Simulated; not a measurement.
**MnO (Manganosite): which magnetic order is lowest**

A self-consistent run ends on one state, which hangs on the start. Several orders of MnO (Manganosite) are therefore started and their energies compared.

Program: an electronic-structure code. Level of theory: PBE with U = 3.2 eV on Mn d; plane-wave spin-polarised DFT, collinear, default PAW files, self-consistent single point. Results are calculated unless marked as measured.

### 1. The starting structure

It takes space group Fm-3m (No. 225, cubic). The conventional cell has a = 4.446 Å, b = 4.446 Å, c = 4.446 Å, α = 90.00°, β = 90.00°, γ = 90.00°. Nearest to Mn lie 6 O at 2.22 Å. O has 6 Mn at 2.22 Å nearest. Farther neighbours and most contacts between anions are not listed.

### 2. Run 1 (ferro +)

The first start has every moment pointing the same way.

The input, input.yaml:

```yaml
crystal:
  lattice:
    - [0.0, 2.223, 2.223]
    - [2.223, 0.0, 2.223]
    - [2.223, 2.223, 0.0]
  atoms:
    - { symbol: Mn, position: [0.0, 0.0, 0.0], spin: 4.5 }
    - { symbol: O, position: [0.5, 0.5, 0.5] }
magnetization:
  spin_polarized: true
kpoints:
  mp_grid: { grid: [10, 10, 10] }
hamiltonian:
  xc: pbe
  hubbard: { sites: [{ species: Mn, l: d, u_eff: 3.2 }] }
scf:
  occupations: { method: fermi_dirac, width: 0.02 }
  lower_state_search: "off"
checkpoint:
  write: ground.run
  compress: false
  write_wavefunctions: false
  write_every: 100000
```

Launch:

```console
> dft run input.yaml --threads 2 --pin off --max-ram 5120MiB --backend cpu --events-out ev --progress --plain --runs-dir out
```

Numbers of over 12 decimals in the logs are rounded to 6 here.

Output:

```text
Mn: projections on atomic orbitals take those of the free atom [Ne] 3s2 3p6 3d5 4s2, of charge +0.00 (hamiltonian.pseudopotentials.projection_atoms); the dataset's partial waves leave at most 9.0e-7 of an orbital's norm unspanned inside its sphere
O: projections on atomic orbitals take those of the free atom [He] 2s2 2p4, of charge +0.00 (hamiltonian.pseudopotentials.projection_atoms); the dataset's partial waves leave at most 1.9e-8 of an orbital's norm unspanned inside its sphere
Engine: dft, aarch64-unknown-linux-gnu
Pseudopotentials: kind: paw
Pseudopotential: Mn, paw, valence charge 15, recommended cutoff 420 eV (normal), Mn.paw
Pseudopotential: O, paw, valence charge 6, recommended cutoff 420 eV (normal), O.paw
Functional definition: PBE
  parameter kappa = 0.804
  parameter beta = 0.066725
  exchange = pbe_x(kappa = kappa, mu = beta*pi^2/3)
  correlation = pbe_c(beta = beta)
Crystal: 2 atoms, lattice volume = 21.971 Å³
Basis set: ecut = 420 eV, 411 PW (Γ)
Bands: 17, of which v1, the nominal top of the filled ones, is band 11 counted from 1 (10 counted from 0)
Symmetry: 48 space group operations
Space group: Fm-3m (ITA 225), of the structure as read, at distance tolerance 2.8e-5 Å
Magnetic group: BNS 225.116 (UNI 1618), of the structure as read, at distance tolerance 2.8e-5 Å
k-points: 47 of 1000
Non-local potential: Mn, projectors of the file, l = 0: 3, l = 1: 2, l = 2: 3, l = 3: 1
Non-local potential: O, projectors of the file, l = 0: 2, l = 1: 2, l = 2: 1
PAW form: soft (Blöchl's): semilocal exchange-correlation on the pseudo side does not see the compensation charge
PAW one-centre angular grid: Mn, 590 points (default); XC on 64 Gauss nodes
PAW one-centre angular grid: O, 110 points (default); XC on 64 Gauss nodes
Initial density: superposition of atomic densities (chi_scale 0.1, normalization cell, long waves kept (reshape's long-wave potential 0.00 eV rms))
Starting moments: Σ|m| = 4.5 μB on 1 of 2 sites
Initial wavefunctions: pseudopotential atomic-orbital guess
Functional: x = pbe(κ = 0.804, μ = 0.219515), c = pbe(β = 0.066725)
SCF iter   1: F=—  HF=-4466.963503 eV  |F-HF|=—  |Δ(HF+E_count)|=         —  Δρ=1.26e-1 (↑1.26e-1 ↓7.86e-2)  dr2=6.43e0  dr2_m=4.50e-1  M=4.834 μB ∫|m|=4.834 μB  β_m=0.30  ethr=3.10e-3  ⟨swp⟩=3.9  Hψ=6576  notcnv=0
preconditioner: auto → none  [metal: Δε(μ)=0.011 eV  Ē_g=13.633 eV  σ=0.020 eV  W_gap=0.13  n_scr=8 (ndim 8)  ℏωp=28.6 eV  f_vac=0.000  D(μ)=1.15/eV (n_scr^D=14)  sad-step TF]
SCF iter   2: F=—  HF=-4465.817561 eV  |F-HF|=—  |Δ(HF+E_count)|=    1.15e0  Δρ=7.21e-2 (↑7.21e-2 ↓2.40e-2)  dr2=9.60e-1  dr2_m=3.36e-1  M=5.000 μB ∫|m|=5.000 μB  β_m=0.30  ethr=3.10e-3  ⟨swp⟩=2.7  Hψ=3671  notcnv=0  defer=158
Mixer restart at iter 2: flushing history
spin-set hold released at iteration 2 (the charge has settled, or the pull on large starting moments outlasts its swing): the magnetisation degrees of freedom join the quasi-Newton model from the next iteration; the mixer history was flushed
SCF iter   3: F=—  HF=-4465.609300 eV  |F-HF|=—  |Δ(HF+E_count)|=   2.08e-1  Δρ=3.31e-2 (↑3.31e-2 ↓2.09e-2)  dr2=1.52e-1  dr2_m=1.14e-1  M=5.000 μB ∫|m|=5.000 μB  β_m=0.39  ethr=3.10e-3  ⟨swp⟩=3.0  Hψ=2942  notcnv=0  defer=157
SCF iter   4: F=—  HF=-4465.617831 eV  |F-HF|=—  |Δ(HF+E_count)|=   8.53e-3  Δρ=1.43e-2 (↑1.43e-2 ↓1.42e-2)  dr2=4.73e-2  dr2_m=2.45e-2  M=5.000 μB ∫|m|=5.000 μB  β_m=0.42  ethr=7.24e-4  ⟨swp⟩=2.2  Hψ=2518  notcnv=0  defer=157
SCF iter   5: F=—  HF=-4465.622472 eV  |F-HF|=—  |Δ(HF+E_count)|=   4.64e-3  Δρ=5.21e-3 (↑3.58e-3 ↓5.21e-3)  dr2=2.96e-3  dr2_m=2.85e-3  M=5.000 μB ∫|m|=5.000 μB  β_m=0.47  ethr=2.25e-4  ⟨swp⟩=2.6  Hψ=2440  notcnv=0  defer=157
SCF iter   6: F=—  HF=-4465.626428 eV  |F-HF|=—  |Δ(HF+E_count)|=   3.96e-3  Δρ=1.14e-3 (↑2.89e-4 ↓1.14e-3)  dr2=1.92e-4  dr2_m=7.96e-5  M=5.000 μB ∫|m|=5.000 μB  β_m=0.73  ethr=1.41e-5  ⟨swp⟩=2.0  Hψ=2808  notcnv=0  defer=157
SCF iter   7: F=—  HF=-4465.626643 eV  |F-HF|=—  |Δ(HF+E_count)|=   2.15e-4  Δρ=1.65e-4 (↑1.02e-4 ↓1.65e-4)  dr2=1.27e-5  dr2_m=1.33e-6  M=5.000 μB ∫|m|=5.000 μB  β_m=0.70  ethr=9.15e-7  ⟨swp⟩=2.5  Hψ=2527  notcnv=0  defer=157
SCF iter   8: F=—  HF=-4465.626647 eV  |F-HF|=—  |Δ(HF+E_count)|=   4.43e-6  Δρ=2.82e-5 (↑2.82e-5 ↓1.89e-5)  dr2=4.95e-8  dr2_m=9.40e-8  M=5.000 μB ∫|m|=5.000 μB  β_m=0.85  ethr=4.76e-10  ⟨swp⟩=2.0  Hψ=4433  notcnv=0
SCF iter   9: F=-4465.626647 eV  HF=-4465.626647 eV  |F-HF|=2.56e-10  |Δ(HF+E_count)|=   1.36e-7  Δρ=1.77e-6 (↑1.77e-6 ↓1.64e-6)  dr2=1.06e-9  dr2_m=2.80e-10  M=5.000 μB ∫|m|=5.000 μB  ethr=2.36e-10  ⟨swp⟩=1.0  Hψ=4323  notcnv=0
SCF 1 converged in 9 iterations: F = -4465.626647 eV  dr2 = 1.06e-9
  greatest PAW one-centre occupation: 1.004 electrons in one spin orbital (limit 2), on the Mn atom at site 0 (counted from 0), in its partial waves of l = 1
SCF converged after 9 iterations
Magnetization: 5.0000 μB (13.0000 up, 8.0000 down)
Absolute magnetization: 5.0000 μB (∫|ρ↑−ρ↓|, with the PAW one-centre terms)
Spin contamination: 0.0048 ħ² per cell (⟨S²⟩ above its minimum at these occupations)
Per-site moments (μB) at R_I (Å): [(4.263255, 0.9169875), (0.196929, 0.9169875)]
Free energy (F): -4465.626647 eV
Harris-Foulkes:  -4465.626647 eV  (|F-HF|=2.56e-10)
Internal energy: -4465.626563 eV  (E = F + TS)
E sigma→0 (E₀):  -4465.626605 eV
Entropy (-TS):   -0.000085 eV (-0.042 meV/atom)
Fermi energy:    12.957783 eV
--- Per-component energies (eV) ---
  E_band       = -254.580095
  E_kinetic    = 473.940769
  E_local      = -2232.127828  (includes V_loc(G=0)·N_el)
  E_nonlocal   = 303.695012
  E_hartree    = 894.984130
  E_xc         = -184.668109
  E_vxc        = -235.906843  (∫ρ·V_xc dr)
  E_hubbard    = 0.446532  (on-site DFT+U / exact-exchange correction)
  E_vhub       = -7.535225  (the Hubbard potential's part of the band-sum identity)
  E_paw        = -1466.406961  (= ΣΔE_a)
  E_vpaw       = -346.618015  (= ΣTr[D̂ρ^β])
  E_aug_tail   = 0.002413  (compensation charges beyond the density's cutoff)
  E_ewald      = -2255.492519
  E_smearing   = -0.000085  (= −TS)
  E_closure    = 0.000000  (closes the sum)
  Σ components = -4465.626647   (vs F -4465.626647, Δ=0.00e0)
Occupation matrices written to <dir>
```

The job ended after 1.3 s (2 threads of Arm Neoverse V2, shared host; peak memory 0.28 GiB).

Site moment by atom:

| atom | site moment (μB) |
| --- | --- |
| Mn1 | 4.26 |
| O2 | 0.20 |

The run ends ferromagnetic, with moments up to 4.26 μB.

### 3. Start 2: antiferro q=(0,1/2,1/2) +−

Wavevectors q are in fractions of the reciprocal vectors of the first cell as typed.

Opposed moments come next; the k mesh has the same density, so that energies compare.

The cell is doubled to 4 atoms to hold this order.

input.yaml, the sections that differ from step 2:

```yaml
crystal:
  lattice:
    - [0.0, 2.223, 2.223]
    - [4.446, 0.0, 4.446]
    - [4.446, 2.223, 2.223]
  atoms:
    - { symbol: Mn, position: [0.0, 0.0, 0.0], spin: 4.5 }
    - { symbol: Mn, position: [0.0, 0.5, 0.0], spin: -4.5 }
    - { symbol: O, position: [0.5, 0.0, 0.5] }
    - { symbol: O, position: [0.5, 0.5, 0.5] }
kpoints:
  mp_grid: { grid: [10, 5, 10] }
# magnetization, hamiltonian, scf, checkpoint: as in step 2
```

Output:

```text
basis.fft_grid_basis auto: the FFT boxes are laid along the combinations [[1, 0, 0], [0, 1, -1], [-1, 0, 1]] of the cell's own vectors, 3.144, 3.144 and 4.446 Å long. The dense box has 24×24×30 points. Along the cell's own vectors, as sized, it would have 24×45×40, 2.50 times as many. basis.fft_grid_basis: typed keeps the cell's own vectors: state it where this run's energies or levels are differenced outside the engine with another run's, or held beside a run that keeps those vectors.
[...]
Crystal: 4 atoms, lattice volume = 43.942 Å³
Basis set: ecut = 420 eV, 855 PW (Γ), FFT grids on a1, a2−a3, −a1+a3
Bands: 31, of which v1, the nominal top of the filled ones, is band 21 counted from 1 (20 counted from 0)
Symmetry: 16 space group operations
[...]
k-points: 63 of 500
[...]
Starting moments: Σ|m| = 9 μB on 2 of 4 sites
Starting magnetic order: antiferromagnet; a translation exchanges its spin sublattices: spin-degenerate at every k-point
[...]
SCF iter   1: F=—  HF=-8934.040499 eV  |F-HF|=—  |Δ(HF+E_count)|=         —  Δρ=1.03e-1 (↑1.03e-1 ↓1.03e-1)  dr2=1.25e1  dr2_m=8.08e-1  M=0.000 μB ∫|m|=9.236 μB  β_m=0.30  ethr=3.10e-3  ⟨swp⟩=4.1  Hψ=6731  notcnv=0  defer=1
[...]
spin=Collinear: Kerker preconditioning applied to the charge; magnetization (m = ρ↑ − ρ↓) channel mixes plain (no charge-response kernel on spin).
SCF iter   2: F=—  HF=-8931.757637 eV  |F-HF|=—  |Δ(HF+E_count)|=    2.28e0  Δρ=5.07e-2 (↑5.07e-2 ↓5.07e-2)  dr2=1.91e0  dr2_m=5.50e-1  M=0.000 μB ∫|m|=9.540 μB  β_m=0.30  ethr=3.10e-3  ⟨swp⟩=3.0  Hψ=4149  notcnv=0  defer=249
[...]
SCF iter   9: F=-8931.378499 eV  HF=-8931.378499 eV  |F-HF|=1.03e-9  |Δ(HF+E_count)|=   3.60e-7  Δρ=4.02e-6 (↑4.02e-6 ↓4.02e-6)  dr2=7.59e-9  dr2_m=4.37e-9  M=0.000 μB ∫|m|=9.632 μB  ethr=1.55e-10  ⟨swp⟩=3.0  Hψ=3936  notcnv=0
SCF 1 converged in 9 iterations: F = -8931.378499 eV  dr2 = 7.59e-9
[...]
SCF converged after 9 iterations
Magnetization: 0.0000 μB (21.0000 up, 21.0000 down)
Absolute magnetization: 9.6316 μB (∫|ρ↑−ρ↓|, with the PAW one-centre terms)
[...]
Per-site moments (μB) at R_I (Å): [(4.247795, 0.9169875), (-4.247795, 0.9169875), (-0.064881, 0.9169875), (0.064881, 0.9169875)]
Free energy (F): -8931.378499 eV
[...]
Internal energy: -8931.378499 eV  (E = F + TS)
E sigma→0 (E₀):  -8931.378499 eV
Fermi energy:    13.224581 eV
[...]
Occupation matrices written to <dir>
```

It took 2.4 s on 2 threads; peak memory 0.41 GiB.

Site moment by atom:

| atom | site moment (μB) |
| --- | --- |
| Mn1 | 4.25 |
| Mn2 | -4.25 |
| O3 | -0.06 |
| O4 | 0.06 |

The run ends antiferromagnetic, with moments up to 4.25 μB, 31.3 meV an atom below the first run in free energy.

### 4. Run 3 (antiferro q=(0,0,1/2) +−)

The density is converged from the given moments; the state reached depends on that start.

This order needs a doubled cell of 4 atoms.

This run holds the same structure in another cell (b 6.288 → 3.144 Å, c 5.445 → 6.288 Å, α 30.0 → 60.0°, β 54.7 → 60.0°).

input.yaml, the sections that differ from step 3:

```yaml
crystal:
  lattice:
    - [0.0, 2.223, 2.223]
    - [2.223, 0.0, 2.223]
    - [4.446, 4.446, 0.0]
  atoms:
    - { symbol: Mn, position: [0.0, 0.0, 0.0], spin: 4.5 }
    - { symbol: Mn, position: [0.0, 0.0, 0.5], spin: -4.5 }
    - { symbol: O, position: [0.5, 0.5, 0.25] }
    - { symbol: O, position: [0.5, 0.5, 0.75] }
kpoints:
  mp_grid: { grid: [10, 10, 5] }
# magnetization, hamiltonian, scf, checkpoint: as in step 3
```

Output:

```text
[...]
Crystal: 4 atoms, lattice volume = 43.942 Å³
Basis set: ecut = 420 eV, 845 PW (Γ)
Bands: 31, of which v1, the nominal top of the filled ones, is band 21 counted from 1 (20 counted from 0)
Symmetry: 12 space group operations
[...]
k-points: 58 of 500
[...]
Starting moments: Σ|m| = 9 μB on 2 of 4 sites
[...]
Absolute magnetization: 9.4069 μB (∫|ρ↑−ρ↓|, with the PAW one-centre terms)
[...]
Per-site moments (μB) at R_I (Å): [(4.213461, 0.9169875), (-4.213471, 0.9169875), (-6.66510067818179e-6, 0.9169875), (-6.665100677962378e-6, 0.9169875)]
Free energy (F): -8931.433890 eV
[...]
Internal energy: -8931.433890 eV  (E = F + TS)
E sigma→0 (E₀):  -8931.433890 eV
Fermi energy:    12.734821 eV
[...]
Occupation matrices written to <dir>
[key lines of the parts left out:]
SCF converged after 9 iterations
Magnetization: 0.0000 μB (21.0000 up, 21.0000 down)
```

The job ended after 4.3 s (2 threads; peak memory 0.42 GiB; 7.9 s of CPU time).

Site moment by atom:

| atom | site moment (μB) |
| --- | --- |
| Mn1 | 4.21 |
| Mn2 | -4.21 |
| O3 | 0.00 |
| O4 | 0.00 |

The run ends antiferromagnetic, with moments up to 4.21 μB, 45.1 meV an atom below the first run in free energy.

### 5. Ranking

Lowest of the starts tried; no proof of the ground state. Ranking, by row:

| typed order | final state | order kept | energy over the lowest (meV an atom) | energy (meV a magnetic atom) | largest moment (μB) | net moment (μB a cell) | atoms |
| --- | --- | --- | --- | --- | --- | --- | --- |
| antiferro q=(0,0,1/2) +- | antiferromagnetic | yes | 0 | 0 | 4.213 | 0 | 4 |
| antiferro q=(0,1/2,1/2) +- | antiferromagnetic | yes | 13.85 | 27.7 | 4.248 | 0 | 4 |
| ferro + | ferromagnetic | yes | 45.15 | 90.3 | 4.263 | 5 | 2 |

### 6. Check by the couplings

Couplings from a run on the lowest state (constrained moments), the nearest shells, then any above a tenth of the largest J:

| pair | distance (Å) | mean J (meV) | range within the shell (meV) |
| --- | --- | --- | --- |
| Mn–Mn | 3.14 | -3.95 | 0.67 |
| Mn–Mn | 4.45 | -3.08 | 0 |
| Mn–Mn | 5.45 | -0.0155 | 0.015 |
| Mn–Mn | 6.29 | -0.0801 | 0.0099 |
| Mn–Mn | 7.03 | -0.0509 | 0.0090 |
| Mn–Mn | 7.70 | -0.00703 | 0 |
| Mn–Mn | 8.32 | -0.00132 | 0 |
| Mn–Mn | 8.89 | 0.0109 | 0 |

With E = −Σ J e·e over ordered pairs, summed pair by pair out to 9.43 Å, the orders cost (meV a magnetic atom):

| typed order | self-consistent | from the couplings |
| --- | --- | --- |
| antiferro q=(0,0,1/2) +- | 0.0 | 0.0 |
| antiferro q=(0,1/2,1/2) +- | 27.7 | 24.9 |
| ferro + | 90.3 | 90.3 |

### 7. Summary of results

* lowest state found: antiferromagnetic (typed antiferro q=(0,0,1/2) +−)
* largest site moment in that state: 4.21 μB
* net moment a cell in that state: 0 μB
* next state: antiferromagnetic, 27.7 meV a magnetic atom higher

Of the runs that finished, the antiferromagnetic state from the start «antiferro q=(0,0,1/2) +−» lies lowest, with moments up to 4.21 μB, 28 meV a magnetic atom below the next, another antiferromagnetic state. The moments on Mn change by no more than 2 % between the orders, so they keep their size. The couplings rank the orders as the self-consistent runs do; the largest miss is 2.79 meV, on an order at 27.7 meV.

To bear in mind: Only 3 distinct end states were reached, which is no proof of the ground state: further patterns and wavevectors are not in the ranking. The cell is a database entry; whether it is the phase that this substance takes at low temperature was not checked, so the results belong to this structure alone. The program's own search for lower states was off in the run that this rests on.

[Logs and program files are shortened in this print: banners, set-up blocks, solver, clock and traceback lines can be left out without a mark of their own.]

[Logs are printed without paths, hosts, clocks, repeated set-up lines and the standing remarks that a program may print on its own settings, such as how far it seeks lower states.]

[Hosts, paths, dates, database ids (printed as entryN), source tags and the programs' standing remarks are cut or masked in the printed files.]

[Where a cell is said to come from a database of computed structures, the database is the Materials Project.]
